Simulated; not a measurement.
# The substitutional impurity I_N in GaN (F-43m) at charge −1, part 2 of 2

Aim: the structure, spin and electronic states of I_N in GaN (F-43m) with charge −1. The model is a cell of 54 host atoms with 1 N taken out and 1 I put in.

Plane-wave PAW DFT, r2SCAN; relaxation and single points of a defect supercell at fixed charge in a uniform background.

So far: The starting structure; Relaxing the atoms, r2SCAN.

## (3) Levels and charges at this geometry

Level of this step: plane-wave PAW DFT, r2SCAN; single point of a charged defect supercell on the structure relaxed with r2SCAN; PAW set soft_1.

This run also reports how far each state near the gap is spread, and the spin density at the nuclei.

The input, qm1_M1.point/input.yaml:

```yaml
crystal:
  checkpoint: "../qm1_M1.relax.run"
  host: checkpoint
total_charge: -1
basis:
  ecutwfc: 500
  xc_grid: 2
hamiltonian:
  xc: r2scan
  pseudopotentials: { kind: paw, paw: { folder: soft_1 } }
kpoints:
  mp_grid: { grid: [2, 2, 2], shift: [0.5, 0.5, 0.5] }
magnetization:
  spin_polarized: true
  initial_magnetization: 1
  spin_locking: { lock_magnetization: hard }
scf:
  occupations: { method: fixed }
  max_iter: 80
output:
  forces: true
  eigenvalues: true
  charged_corrections:
    epsilon: 6.0
    static_epsilon: 10.56
    defect_position: [0.416667, 0.416667, 0.416667]
  eigenstates: { localisation: true }
  populations: true
  efg: {}
checkpoint:
  read: "../qm1_M1.relax.run"
  write: "../qm1_M1.point.run"
  compress: false
  write_wavefunctions: false
  write_every: 100000
```

Command:

```console
dft run input.yaml --threads 4 --pin off --max-ram 15073MiB --backend cpu --events-out ev --progress --plain --runs-dir out
```

Numbers of over 12 decimals in the logs are rounded to 6 here.

Output:

```text
[...]
crystal.checkpoint: the structure is that of <dir>, a `relax` run, at its step 17: its result, under r2scan at a charge of -1 e; 54 atoms read, 0 with a starting moment; crystal.structure_sha256 for this input is
I: output.efg is read without spin–orbit coupling, which moves field gradients at and beside such atoms by some per cent and up to a factor of two; PAW files take it under magnetization.noncollinear and magnetization.spin_orbit
[...]
Crystal: 54 atoms, lattice volume = 614.353 Å³
Basis set: ecut = 500 eV, 15593 PW (Γ), exchange–correlation on 144×144×144 points (8 copies of the dense FFT grid, shifted against one another)
Bands: 304, of which v1, the nominal top of the filled ones, is band 250 counted from 1 (249 counted from 0)
Symmetry: 1 space group operations
[...]
k-points: 4 of 8 (time reversal used)
[...]
Stability of the state it starts from, as read at its close in the collinear treatment: not read, because the mixer in use, unlike msr1, does not test its closes by its own steps (another_mixer); its run was given moments
Starting moments: Σ|m| = 1 μB on 54 of 54 sites; this step starts from the density that it was given
[...]
SCF iter   1: F=—  HF=-119882.726304 eV  |F-HF|=—  |Δ(HF+E_count)|=         —  Δρ=1.33e-6 (↑1.33e-6 ↓1.33e-6)  dr2=3.46e-8  dr2_τ=1.33e-10  dr2_m=8.95e-12  M=1.000 μB ∫|m|=1.134 μB  β_m=1.20  ethr=2.19e-11  ⟨swp⟩=3.0  Hψ=6002  notcnv=0
[...]
SCF iter   2: F=-119882.726304 eV  HF=-119882.726304 eV  |F-HF|=2.05e-8  |Δ(HF+E_count)|=   1.88e-8  Δρ=9.69e-7 (↑9.69e-7 ↓9.69e-7)  dr2=1.96e-8  dr2_τ=7.83e-11  dr2_m=2.57e-12  M=1.000 μB ∫|m|=1.134 μB  ethr=6.93e-12  ⟨swp⟩=3.0  Hψ=4464  notcnv=0
SCF 1 converged in 2 iterations: F = -119882.726304 eV  dr2 = 1.96e-8
[...]
this state was not tested for a lower state beside it, because the mixer in use, unlike msr1, does not test its closes by its own steps (another_mixer; see scf.mixing.algorithm and scf.lower_state_search)
SCF converged after 2 iterations
Magnetization: 1.0000 μB (250.0000 up, 249.0000 down)
Absolute magnetization: 1.1401 μB (∫|ρ↑−ρ↓|, with the PAW one-centre terms)
[...]
Per-site moments (μB) at R_I (Å): [(0.00114452, 0.796413), (0.038827, 0.796413), (0.00520875, 0.789332), [... 51 left out ...]
Free energy (F): -119882.726304 eV
[...]
Internal energy: -119882.726304 eV  (E = F + TS)
E sigma→0 (E₀):  -119882.726304 eV
Fermi energy:    13.017383 (↑ 13.017383, ↓ 12.838531) eV
[...]
--- Forces (eV/Å), atoms counted from 1 ---
  atom   1  Ga     0.00257640    -0.00065257     0.00042458
  atom   2  N     -0.00020491     0.00122333     0.00176487
  [... 19 atoms left out ...]
  atom  22  N      0.00134185    -0.00188074     0.00337889
  [... 1 atom left out ...]
  atom  24  N      0.00584401     0.00029464     0.00202541
  [... 2 atoms left out ...]
  atom  27  Ga     0.00524275     0.00566634     0.00437472
  atom  28  I     -0.00643464    -0.00945515     0.00391997
  atom  29  Ga    -0.01234894    -0.00647619     0.00045996
  [... 2 atoms left out ...]
  atom  32  N      0.00061813     0.00726143    -0.00416271
  atom  33  Ga    -0.00600860    -0.00890829     0.00024629
  [... 6 atoms left out ...]
  atom  40  N     -0.00022182    -0.00286161    -0.00503042
  [... 3 atoms left out ...]
  atom  44  N      0.00155541    -0.00127128    -0.00436677
  atom  45  Ga    -0.01248842     0.00044284     0.00221008
  [... 9 atoms left out ...]
  max |Σ_I F_I| component: 6.59e-3 eV/Å
--- PAW observables at the nuclei: V_zz in 10²¹ V/m², potentials from the cell's mean, atoms counted from 1 ---
  [... 42 lines on atoms farther from the defect left out ...]
  atom  22  N  V_zz =    -2.200041   η = 0.1757   by run symmetry: allowed
            electrostatic potential = -519.197505 V   contact ρ = 1413.196134 e/Å³   contact ρ_s (e/Å³): all electrons +0.025326, valence +0.049298
  [... 2 lines on atoms farther from the defect left out ...]
  atom  24  N  V_zz =    +1.805823   η = 0.9297   by run symmetry: allowed
[...]
atom  27  Ga V_zz =    -3.731438   η = 0.3761   by run symmetry: allowed
[...]
atom  28  I  V_zz =   -11.796635   η = 0.4397   by run symmetry: allowed
[...]
atom  29  Ga V_zz =   +15.416342   η = 0.1388   by run symmetry: allowed
[...]
atom  32  N  V_zz =    +1.792294   η = 0.9294   by run symmetry: allowed
[...]
atom  33  Ga V_zz =   +15.370747   η = 0.1383   by run symmetry: allowed
[...]
atom  40  N  V_zz =    -2.141544   η = 0.5409   by run symmetry: allowed
[...]
atom  44  N  V_zz =    -2.140721   η = 0.5410   by run symmetry: allowed
[...]
atom  45  Ga V_zz =    +6.473482   η = 0.4233   by run symmetry: allowed
[...]
--- Charged-cell corrections in eV (Makov–Payne, q = -1.000 e, ε = 6.000 of the electrons, 10.560 with the ions) ---
[...]
E_corr1          = +0.407697  (monopole, q²α_M/2εL)
  F Makov-Payne    = n/a  (the rows are of the electrons' constant alone; dft place-levels tells what screens the charge)
[...]
--- Band table (eV; the first three rows and the last of 8) ---
[...]
[... further k-points left out ...]
--- Löwdin populations: 54 sites ---
  site symbol       q [e]    m [muB]
     0     Ga     12.1867     0.0050
     1      N      5.8204     0.0507
  [... 19 atoms left out ...]
    21      N      5.8465     0.0185
  [... 1 atom left out ...]
    23      N      5.8264     0.0034
  [... 2 atoms left out ...]
    26     Ga     12.5769     0.0312
    27      I     16.4038     0.0001
    28     Ga     12.3414     0.0010
  [... 2 atoms left out ...]
    31      N      5.8263     0.0034
    32     Ga     12.3417     0.0010
  [... 6 atoms left out ...]
    39      N      5.8362     0.0765
  [... 3 atoms left out ...]
    43      N      5.8361     0.0767
    44     Ga     12.4636     0.2427
  [... 9 atoms left out ...]
  spilling = 0.001951 (of n_electrons = 499.000000)
```

Wall time 1.7 min (4 threads of Arm Neoverse V2, shared host); peak memory 4.9 GiB.

From eigenstates.tsv, first k-point; energies on the run's zero. The participation number counts the atoms that a state is spread over, of 54; bands count from 0.

| spin | band | energy (eV) | occupation | participation | largest share on | share |
| --- | --- | --- | --- | --- | --- | --- |
| down | 243 | 9.543 | 1.00 | 12.8 | N46 | 0.15 |
| down | 244 | 9.559 | 1.00 | 34.3 | N18 | 0.04 |
| down | 245 | 9.595 | 1.00 | 29.6 | N44 | 0.06 |
| down | 246 | 10.018 | 1.00 | 32.9 | N22 | 0.05 |
| down | 247 | 10.048 | 1.00 | 26.1 | N10 | 0.08 |
| down | 248 | 12.440 | 1.00 | 24.8 | Ga27 | 0.13 |
| down | 249 | 13.182 | 0.00 | 34.4 | Ga27 | 0.10 |
| down | 250 | 14.011 | 0.00 | 21.2 | Ga45 | 0.16 |
| down | 251 | 14.329 | 0.00 | 29.3 | Ga29 | 0.10 |
| down | 252 | 14.353 | 0.00 | 42.4 | Ga33 | 0.07 |
| down | 253 | 14.805 | 0.00 | 42.9 | Ga35 | 0.05 |
| up | 244 | 9.534 | 1.00 | 34.3 | I28 | 0.05 |
| up | 245 | 9.568 | 1.00 | 29.4 | I28 | 0.06 |
| up | 246 | 9.992 | 1.00 | 32.3 | N22 | 0.06 |
| up | 247 | 10.018 | 1.00 | 26.6 | N10 | 0.09 |
| up | 248 | 12.210 | 1.00 | 29.6 | Ga27 | 0.08 |
| up | 249 | 12.729 | 1.00 | 19.7 | Ga27 | 0.12 |
| up | 250 | 13.486 | 0.00 | 45.1 | Ga45 | 0.06 |
| up | 251 | 14.317 | 0.00 | 29.0 | Ga29 | 0.11 |
| up | 252 | 14.332 | 0.00 | 40.9 | Ga33 | 0.08 |
| up | 253 | 14.752 | 0.00 | 43.3 | Ga35 | 0.04 |
| up | 254 | 14.886 | 0.00 | 45.1 | I28 | 0.05 |

Under r2SCAN at the first k-point of a 2×2×2 shifted mesh, the highest filled state is spin up, spread over 20 of 54 atoms, and the lowest empty one, 0.45 eV above it, is spin down, spread over 34 of 54 atoms.

Valence electrons by atom (Löwdin), nearest atoms first, with the excess over far atoms of the same element, which can also hold differences between inequivalent host sites (the log counts sites from 0):

| atom | distance from the centre (Å) | electrons | excess |
| --- | --- | --- | --- |
| I28 | 0.15 | 16.404 | - |
| Ga29 | 2.39 | 12.341 | 0.140 |
| Ga33 | 2.39 | 12.342 | 0.140 |
| Ga45 | 2.63 | 12.464 | 0.262 |
| Ga27 | 2.74 | 12.577 | 0.376 |
| N24 | 3.21 | 5.826 | 0.005 |
| N32 | 3.22 | 5.826 | 0.005 |
| N40 | 3.22 | 5.836 | 0.015 |

The largest moments in the atoms' spheres: N44 0.06, N40 0.06, N46 0.05, Ga45 0.05, N8 0.04, N4 0.04 μB.

Contact couplings A = (2/3) μ0 ge μB gN μN ρs / (2S h), for each element's most abundant magnetic isotope:

| atom | isotope | distance from the centre (Å) | contact spin density (e/Å³) | A (MHz) |
| --- | --- | --- | --- | --- |
| Ga45 | 69Ga | 2.63 | 6.86 | 1093.9 |
| Ga27 | 69Ga | 2.74 | 0.747 | 119.1 |
| Ga41 | 69Ga | 3.73 | 0.369 | 58.9 |
| Ga49 | 69Ga | 3.74 | 0.369 | 58.8 |
| N46 | 14N | 3.26 | 1.05 | 50.2 |
| Ga47 | 69Ga | 3.75 | 0.304 | 48.5 |
| Ga51 | 69Ga | 3.75 | 0.303 | 48.4 |
| N44 | 14N | 3.23 | 0.882 | 42.2 |
| N40 | 14N | 3.22 | 0.881 | 42.2 |
| N2 | 14N | 5.49 | 0.743 | 35.6 |

From the caveats of place-levels on the r2SCAN run of this state at a 2×2×2 shifted mesh, each cut to its opening words:

- charge −1 (1 μB): it parts from the run at its places by a charge that spreads by about 1.9 Å along one vector (1.3 Å or more is wide), by the spins about the atoms, where the [...]
- charge −1 (1 μB): a band-filling correction moves a carrier to the host's band edge, which changes its energy by -1.090 eV
- charge −1 (1 μB): its alignment with the host at atomic sites is doubtful: the mean over the far sites moves by +0.0992 eV from their farther parts to their nearer, more than [...]
- charge −1 (1 μB): flagged: stability check not made

## (4) Summary of results

```json
{
  "charge": "−1",
  "total moment": "1.00 μB, locked in the input",
  "energy gained in the first finished relaxation of this state as set up": "16.61 eV, from the randomly displaced start",
  "largest displacement from the ideal sites": "0.80 Å",
  "neighbours of I28": "Ga 2.48, Ga 2.48, Ga 2.58, Ga 2.63, N 3.11, N 3.11, N 3.14, N 3.14 Å",
  "move of I28 off its site": "0.16 Å",
  "highest filled state at the first k-point": "spin up, spread over 20 of 54 atoms",
  "lowest empty state at the first k-point": "0.45 eV above it, spin down, spread over 34 of 54 atoms"
}
```

At charge −1 the cell relaxes by 16.61 eV from its start (a figure that depends in part on that start) in its first finished relaxation; after the last one (r2SCAN) atoms stand up to 0.80 Å from the ideal sites; at the first k-point the highest filled state is spread over 20 of 54 atoms and the lowest empty one lies 0.45 eV above it. place-levels (r2SCAN) holds charge −1 at 1 μB, and puts (0/−1) at 2.54 eV (with band filling) (no change of the lowest state) above the valence top, with a gap of 2.17 eV. The energy fell by 16.607 eV from the randomly displaced start; against the sites as typed, Ga27 ends farthest off, by 0.80 Å, once the mean shift is taken out. Against a neutral run at the same places, place-levels reads the difference in charge as wide (1.85 Å where it is widest against the cell, wide from 1.35 Å); the carrier so read can be that of either run. Under r2SCAN at a 2×2×2 shifted mesh, the place-levels run that reads this state adds a band-filling term of -1.09 eV, which it does where it finds carriers beyond a band edge of the host. Under r2SCAN the spin or a carrier reads as spread out; as far as it is, those hyperfine couplings shrink as the cell grows and aren't those of a centre alone. Limits: r2SCAN makes the gap too small and tends to spread out bound carriers; spin–orbit coupling, which can matter with heavy atoms, is left out.

[Logs are printed without paths, hosts, clocks, repeated set-up lines and the standing remarks that a program may print on its own settings, such as how far it seeks lower states.]

[Hosts, paths, dates, database ids (printed as entryN), source tags and the programs' standing remarks are cut or masked in the printed files.]

[A defect's name tells the site on which it was built; relaxed atoms can leave that site.]

[For some hosts the program warned that the k-mesh of the response run may be too coarse for force constants and the static dielectric constant; such warnings are not shown here.]
